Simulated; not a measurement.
# The valence band of MgH4Cl2O8 as photoemission sees it

Wanted: projected DOS of MgH4Cl2O8, weighted into photoemission and X-ray emission spectra, at several levels of theory.

Calculated with an electronic-structure code; DFT, PBEsol, plane-wave PAW, default files, scalar-relativistic, in the first sound run; inputs show where later runs differ.

This is a report of a sequence of runs, with most program output left out.

## 1. The starting structure

It takes space group P2_1/c (No. 14, monoclinic). The conventional cell has a = 6.678 Å, b = 5.826 Å, c = 9.950 Å, α = 90.00°, β = 97.48°, γ = 90.00°. Cl has 3 O at 1.50 to 1.52 Å nearest. Mg has 6 O at 2.07 to 2.11 Å nearest. Nearest to O lie 2 H at 0.98 Å and 1 Mg at 2.07 Å. Nearest to O lie 1 Cl at 1.51 Å and 1 Mg at 2.08 Å. O has 1 Cl at 1.50 Å nearest. Nearest to O lie 1 Cl at 1.52 Å and 1 Mg at 2.11 Å. Farther neighbours and most contacts between anions are not listed.

## 2. The base run

The base run gives the projected DOS, from which the spectra are built. The DOS is taken on a denser mesh than the density.

input.yaml reads:

```yaml
crystal:
  lattice:
    - [6.6783077092, 0.0, 0.0]
    - [0.0, 5.826285, 0.0]
    - [-1.2946896126, 0.0, 9.8651270142]
  atoms:
    - { symbol: Cl, position: [0.742267, 0.684056, 0.259983] }
    - { symbol: Cl, position: [0.257733, 0.184056, 0.240017] }
    - { symbol: Cl, position: [0.257733, 0.315944, 0.740017] }
    - { symbol: Cl, position: [0.742267, 0.815944, 0.759983] }
    - { symbol: Mg, position: [0.5, 0.5, 0.5] }
    - { symbol: Mg, position: [0.5, 0.0, 0.0] }
    - { symbol: O, position: [0.250182, 0.702792, 0.519245] }
    - { symbol: O, position: [0.749818, 0.202792, 0.980755] }
[... 18 atom lines left out ...]
    - { symbol: H, position: [0.133827, 0.724219, 0.449631] }
    - { symbol: H, position: [0.866173, 0.224219, 0.050369] }
    - { symbol: H, position: [0.866173, 0.275781, 0.550369] }
    - { symbol: H, position: [0.133827, 0.775781, 0.949631] }
kpoints:
  mp_grid: { grid: [4, 4, 2] }
  band_path:
    path:
      - [0.0, 0.0, 0.0]
      - [0.0, 0.5, 0.0]
      - [0.0, 0.5, 0.5]
      - [0.0, 0.0, 0.5]
      - [0.0, 0.0, 0.0]
      - [-0.5, 0.0, 0.5]
      - [-0.5, 0.5, 0.5]
      - [0.0, 0.5, 0.0]
      - [-0.5, 0.5, 0.0]
      - [-0.5, 0.0, 0.0]
    npoints: 6
scf:
  occupations: { method: fermi_dirac, width: 0.02 }
  n_extra_bands: 40
hamiltonian:
  xc: pbesol
  pseudopotentials: { kind: paw }
output:
  forces: true
  stress: true
  dos:
    projected:
      site_lists:
        Cl1: [0, 1, 2, 3]
        Mg5: [4, 5]
        O7: [6, 7, 8, 9]
        O11: [10, 11, 12, 13]
        O15: [14, 15, 16, 17]
        O19: [18, 19, 20, 21]
        H23: [22, 23, 24, 25]
        H27: [26, 27, 28, 29]
    de: 0.05
    e_range: [-28, 12]
    nscf_kmesh: { grid: [6, 6, 4] }
  fatbands: true
```

The run is started by

```
$ dft run input.yaml --threads 4 --pin off --max-ram 8192MiB --backend cpu --events-out ev --progress --plain --runs-dir out
```

The job ended after 86 s (4 threads of Arm Neoverse V2, shared host; peak memory 1.9 GiB).

Numbers from this step:

- free energy: -17150.1911 eV
- Fermi energy: 3.377 eV
- symmetry operations: 4
- pressure: -1.825 GPa
- gap on the k-mesh: 5.479 eV
- zero of energy: valence-band maximum
- share of occupied states in no projected shell: 0.0165 of the occupied states in the window
- gap on the path: 5.479 eV
- least direct gap on the path: 5.623 eV
- valence top on path: 0 eV

Electronic bands along the path, in eV, zero at the valence-band maximum; v1 is the highest filled band, c1 the lowest empty one:

```
  point     v4     v3     v2     v1    c1    c2    c3    c4
      Γ  -0.35  -0.30  -0.25  -0.20  5.48  5.54  5.73  5.79
halfway  -0.30  -0.28  -0.16  -0.15  5.60  5.62  5.80  5.84
      Z  -0.25  -0.25  -0.12  -0.12  5.78  5.78  5.85  5.85
halfway  -0.23  -0.23  -0.13  -0.13  5.74  5.74  5.86  5.86
      D  -0.21  -0.21  -0.14  -0.14  5.72  5.72  5.85  5.85
halfway  -0.25  -0.25  -0.18  -0.18  5.61  5.61  5.81  5.81
      B  -0.29  -0.29  -0.25  -0.25  5.52  5.52  5.79  5.79
halfway  -0.32  -0.31  -0.26  -0.21  5.49  5.54  5.78  5.78
      Γ  -0.35  -0.30  -0.25  -0.20  5.48  5.54  5.73  5.79
halfway  -0.24  -0.22  -0.17  -0.10  5.65  5.66  5.74  5.82
      A  -0.15  -0.15  -0.08  -0.08  5.74  5.74  5.87  5.87
halfway  -0.21  -0.21  -0.15  -0.15  5.64  5.64  5.80  5.80
      E  -0.28  -0.28  -0.26  -0.26  5.61  5.61  5.67  5.67
halfway  -0.27  -0.27  -0.17  -0.17  5.65  5.65  5.78  5.78
      Z  -0.25  -0.25  -0.12  -0.12  5.78  5.78  5.85  5.85
halfway  -0.27  -0.27  -0.15  -0.15  5.65  5.65  5.80  5.80
     C2  -0.24  -0.24  -0.22  -0.22  5.55  5.55  5.77  5.77
halfway  -0.28  -0.20  -0.14  -0.07  5.55  5.74  5.78  5.87
     Y2  -0.18  -0.16  -0.12   0.00  5.70  5.77  5.90  5.94
```

Of the projections kept (Cl s, Cl p, Mg s, O s, O p, H s, not projected), the largest for each band there; the rest of the weight can lie on other orbitals:

```
point        v4        v3        v2        v1         c1         c2         c3         c4
    Γ  O p 0.75  O p 0.99  O p 0.78  O p 0.81  Cl p 0.34   H s 0.22  Cl p 0.44  Cl p 0.44
    Z  O p 0.79  O p 0.79  O p 0.83  O p 0.83  Cl p 0.37  Cl p 0.37  Cl p 0.41  Cl p 0.41
    D  O p 0.81  O p 0.81  O p 0.82  O p 0.82  Cl p 0.39  Cl p 0.39  Cl p 0.40  Cl p 0.40
    B  O p 0.81  O p 0.81  O p 0.78  O p 0.78  Cl p 0.33  Cl p 0.33  Cl p 0.44  Cl p 0.44
    Γ  O p 0.75  O p 0.99  O p 0.78  O p 0.81  Cl p 0.34   H s 0.22  Cl p 0.44  Cl p 0.44
    A  O p 0.83  O p 0.83  O p 0.82  O p 0.82  Cl p 0.42  Cl p 0.42  Cl p 0.39  Cl p 0.39
```

The DOS has structure finer than the step of the table below, so its rows give means over 2 eV, whole bins alone (the curve runs from -25.2 to 12.7 eV). Peaks (eV: height): total -23.9: 79.9, -19.2: 73.8, -18.9: 61.9, -7.2: 70.4; O 2p -7.2: 44.7, -2.7: 39.7, -2.5: 53.1, -1.4: 37.8; Cl 3p -18.9: 13.8, -6.6: 11.0, 5.8: 10.1, 6.1: 9.86; O 2s -23.9: 28.6, -19.2: 52.8, -18.9: 43.4, -10.8: 14.2; Cl 3s -23.9: 37.4, -10.8: 6.83.

* holds the states left over by the projection beside any projected weight of its own. The DOS by E, zero at the valence-band maximum; means over each step; 7 of 8 lines; values in states/eV/cell:

```
E (eV)  total   O 2p   Cl 3p    O 2s    Cl 3s     H 1s   Mg 3p*
   -24   4.00  0.504   0.124    1.43     1.87  0.00643   6.0e-5
   -22      0      0       0       0        0        0        0
   -20   5.20  0.146   0.374    3.69  0.00147    0.879   2.5e-4
   -18   6.80  0.299    1.56    4.77   7.2e-4   0.0617   2.0e-4
   -16      0      0       0       0        0        0        0
   -14      0      0       0       0        0        0        0
   -12   1.03  0.183  0.0757   0.486    0.248  0.00468  0.00369
   -10   2.97  0.508   0.236    1.46    0.713   0.0120   0.0129
    -8   6.09   3.69   0.907   0.384   0.0227    0.886   0.0875
    -6   9.91   5.05    2.86    1.55   0.0518    0.219    0.168
    -4   4.00   3.28  0.0699   0.333  0.00471    0.171   0.0683
    -2   20.0   18.9   0.249   0.116   0.0265   0.0570    0.568
     0   8.01   6.98   0.447  0.0175    0.314   0.0233    0.212
     2      0      0       0       0        0        0        0
     4      0      0       0       0        0        0        0
     6   12.0   4.30    4.15   0.825    0.495    0.575     1.47
     8   4.92  0.858   0.265   0.379    0.123     1.71     1.41
    10   8.69  0.688  0.0684  0.0922   0.0158     1.58     5.93
```

This run's widths, added to any smearing of the DOS itself: Gaussian 0.15 eV, Lorentzian 0.05 eV plus 0.05 an eV of depth. Table of intensity by binding energy, zero at the valence-band maximum; values in % of the maximum within 13 eV:

```
binding energy (eV)  21.2 eV  40.8 eV  60 eV  1486.7 eV  9251.7 eV
                 -1    0.812    0.773  0.792      0.585      0.418
                  0     23.1     21.1   21.5       14.2       13.3
                  1     20.2     20.1   20.2       4.81       1.63
                  2     35.2     35.3   35.3       8.65       2.78
                  3     22.2     22.1   22.2       5.97       2.02
                  4     10.8     10.4   10.6       7.05       3.97
                  5     5.07     4.30   4.49       4.67       2.70
                  6     18.1     11.9   13.1       23.0       12.4
                  7     70.0     44.6   47.8       68.1       35.1
                  8     6.41     4.42   4.70       6.89       4.15
                  9     1.63     1.39   1.59       4.60       3.78
                 10        -     1.63   2.12       12.2       11.7
                 11        -     9.50   13.3       94.3       94.4
                 12        -     1.10   1.49       9.49       9.14
                 13        -    0.492  0.659       3.87       3.43
                 14        -    0.384  0.529       3.19       2.60
                 15        -    0.403  0.582       3.76       2.87
                 16        -    0.548  0.829       5.73       4.17
                 17        -     1.02   1.61       11.6       8.14
                 18        -     3.32   5.34       39.4       26.8
                 19        -     13.2   21.2        157        106
                 20        -     3.44   5.37       39.7       27.8
                 21        -     1.15   1.77       13.5       10.6
                 22        -    0.856   1.29       10.8       10.4
                 23        -     1.59   2.34       21.8       25.0
                 24        -     4.43   6.49       62.8       75.5
                 25        -     1.28   1.88       17.8       21.0
```

Maxima picked by a test of local sharpness, so broad peaks and shoulders can be missing; peaks within 0.45 eV of a curve's cut are left out. Valence peaks, by row, the first 40 of 41 rows:

```
photon energy (eV)  binding energy (eV)  height (% of the maximum within 13 eV)  main shell  its share (%)
              21.2                7.112                                   70.63        O 2p          57.96
              21.2                6.862                                   70.04        O 2p          53.59
              21.2                4.362                                   44.47        O 2p          90.67
              21.2                2.612                                   88.36        O 2p          98.05
              21.2                1.462                                     100        O 2p          97.15
              21.2               0.4625                                   89.75        O 2p          94.64
              21.2               0.2125                                   92.45        O 2p          86.88
              40.8                23.96                                   4.485        O 2p          39.52
              40.8                19.01                                   13.28        O 2s          78.86
              40.8                10.91                                   10.04        O 2p          47.76
              40.8                7.162                                   46.67        O 2p          90.44
              40.8                4.362                                   43.35        O 2p          95.31
              40.8                2.612                                   89.22        O 2p          99.49
              40.8                1.462                                     100        O 2p          99.54
              40.8               0.4625                                   87.59        O 2p          99.35
              40.8               0.2125                                   83.67        O 2p          98.34
                60                23.96                                   6.564        O 2s          44.73
                60                18.96                                   21.32        O 2s          84.02
                60                10.91                                   14.04        O 2s          51.02
                60                7.112                                   48.87        O 2p          85.54
                60                4.362                                   44.12        O 2p          93.28
                60                2.612                                   89.14        O 2p          99.18
                60                1.462                                     100        O 2p          99.14
                60               0.4625                                   87.92        O 2p          98.58
                60               0.2125                                   85.11        O 2p          96.29
              1487                23.96                                   63.59       Cl 3s          60.72
              1487                18.96                                   157.7        O 2s          92.61
              1487                10.91                                     100        O 2s          58.41
              1487                6.762                                   79.77        O 2s          55.35
              1487                4.362                                   28.85        O 2s          67.48
              1487                2.662                                   18.83        O 2p          71.39
              1487                1.462                                   22.75        O 2p          67.81
              1487               0.2125                                    59.5       Cl 3s          57.05
              9252                23.96                                   76.41       Cl 3s          77.56
              9252                18.96                                   106.5        O 2s          96.84
              9252                10.91                                     100       Cl 3s          57.83
              9252                6.762                                   41.46        O 2s           75.2
              9252                4.362                                   16.28        O 2s          84.44
              9252                2.712                                   4.805        O 2s          53.52
              9252                1.512                                   6.689       Cl 3s          35.82
```

The intensity has structure finer than the step of the table below, so its rows give means over 1 eV, whole bins alone (the curve runs from -25.2 to 1.46 eV). Peaks (eV: height): Cl K-beta -18.9: 40.6, -6.7: 99.9, -0.2: 19.7; Cl K-beta, E along x -18.8: 52.3, -6.7: 86.0; Cl K-beta, E along y -6.6: 146, -0.2: 46.8; Cl K-beta, E along z -18.9: 60.5, -6.8: 71.4; Cl L2,3 -23.9: 99.9, -10.9: 85.5, -0.2: 50.9.

Shapes are the site's partial DOS without matrix elements, which overweights lines from ligand s bands. Intensity against emission energy less the core level's binding energy, zero at the valence-band maximum; means over each step; 7 of 10 lines; values in % of the unpolarised maximum:

```
emission energy less the core level's binding energy (eV)  Cl K-beta  Cl K-beta, E along x  Cl K-beta, E along y  Cl K-beta, E along z  Cl L2,3  Mg L2,3    O K
                                                      -24       3.31                  2.17                  6.05                  1.70     88.0     8.63   1.80
                                                      -23       3.00                  2.56                  3.86                  2.59     39.9     4.17  0.909
                                                      -22       3.43                  3.73                  2.13                  4.45     11.7     2.25  0.382
                                                      -21       6.30                  7.32                  2.18                  9.40     5.28     3.50  0.350
                                                      -20       17.1                  20.0                  4.24                  26.9     3.08     13.8  0.768
                                                      -19       36.9                  46.6                  8.81                  55.3     2.13     28.2   1.82
                                                      -18       21.4                  29.2                  5.72                  29.4     1.55     8.28  0.857
                                                      -17       7.54                  9.94                  2.50                  10.2     1.26     2.42  0.336
                                                      -16       3.75                  4.64                  1.76                  4.85     1.18     1.29  0.253
                                                      -15       2.52                  2.85                  1.76                  2.95     1.28    0.965  0.258
                                                      -14       2.17                  2.16                  2.22                  2.13     1.73    0.990  0.313
                                                      -13       2.47                  2.01                  3.59                  1.80     3.28     1.53  0.459
                                                      -12       4.48                  2.57                  9.07                  1.81     13.6     6.04   1.14
                                                      -11       9.65                  4.30                  22.5                  2.20     66.4     27.4   3.97
                                                      -10       7.02                  4.27                  13.7                  3.04     18.8     6.35   1.91
                                                       -9       8.51                  6.91                  12.7                  5.95     3.74     3.27   2.07
                                                       -8       27.0                  23.2                  36.6                  21.2     2.42     19.1   9.88
                                                       -7       85.5                  73.8                   120                  62.7     6.10     70.9   41.7
                                                       -6       54.7                  43.9                  88.8                  31.5     2.57     9.72   19.7
                                                       -5       14.1                  11.4                  22.0                  8.80    0.877     23.8   12.3
                                                       -4       7.20                  6.05                  10.2                  5.35    0.837     37.0   20.5
                                                       -3       5.84                  4.92                  6.45                  6.15    0.848     8.86   43.7
                                                       -2       7.64                  8.81                  7.37                  6.73     2.01     14.6   68.7
                                                       -1       11.6                  9.37                  20.0                  5.33     9.05     11.9   67.3
                                                        0       14.4                  7.63                  34.0                  1.72     28.1     15.2   42.4
```

Sums over each group's atoms; left-over states aren't shared out by site. Site centres, by row:

```
group  element  shell  occupied states  centre of occupied part (eV)  centre up to the window's top (eV)
  Cl1       Cl     3s            6.509                        -17.21                              -13.12
  Cl1       Cl     3p            13.79                        -10.04                              -3.527
  Mg5       Mg     3s           0.8404                        -9.462                               5.499
   O7        O     2s            6.491                        -17.65                              -13.67
   O7        O     2p            20.56                        -4.111                              -2.784
  O11        O     2s            7.268                        -16.07                              -14.35
  O11        O     2p            19.68                        -3.543                              -2.006
  O15        O     2s            7.375                        -15.53                              -14.22
  O15        O     2p            19.26                        -3.299                              -1.626
  O19        O     2s            7.345                         -15.8                               -14.3
  O19        O     2p            19.63                        -3.351                              -1.808
  H23        H     1s            2.314                        -11.59                                2.02
  H27        H     1s            2.327                        -11.78                               2.052
```

The spectra weight each projected shell by its atomic cross section (Dirac–Hartree–Slater) and angular factor, for linear light with the analyser at 10° from the polarisation. Broadening, on top of any smearing of the DOS itself: a Gaussian of 0.15 eV and a Lorentzian of 0.05 eV plus 0.05 times the binding energy (full widths), Fermi edge at 20 K. Curves are cut 10 eV under the photon energy, above any shell that the free atom's threshold puts out of reach, or at the lower edge of the window: 10 eV at 21.2 eV, 25.3 eV at 40.8 eV, 25.3 eV at 60 eV, 25.3 eV at 1486.7 eV and 25.3 eV at 9251.7 eV. A star in tables and legends marks shells that hold the states left over by the projection (1.7 % of the filled ones), a stand-in for orbitals that the files don't project on. Dipole terms alone, which is rough above 3 keV; no background, satellites or final-state effects.

Share of each shell in the spectrum's area (%), by photon energy:

```
shell  21.2 eV  40.8 eV  60 eV  1486.7 eV  9251.7 eV
Cl 3s      0.0      1.0    1.7       18.7       37.0
Cl 3p     14.7      0.4    2.1        9.5        2.4
 H 1s      3.3      1.2    0.6        0.0        0.0
 O 2s      0.0      9.9   15.6       65.0       59.4
 O 2p     81.9     87.4   80.0        6.4        0.7
```

At this level the gap is 5.48 eV on the path.

(Part 1 of 2 ends here.)

[Logs are printed without paths, hosts, clocks, repeated set-up lines and the standing remarks that a program may print on its own settings, such as how far it seeks lower states.]

[Hosts, paths, dates, database ids (printed as entryN), source tags and the programs' standing remarks are cut or masked in the printed files.]

[Maps of the electrostatic potential energy from the program leave out the sawtooth potential of an applied field or a dipole correction, so their vacuum need not be flat; work functions include it.]

[Peak lists hold at most the 14 tallest peaks of each spectrum; further lines can be left out.]
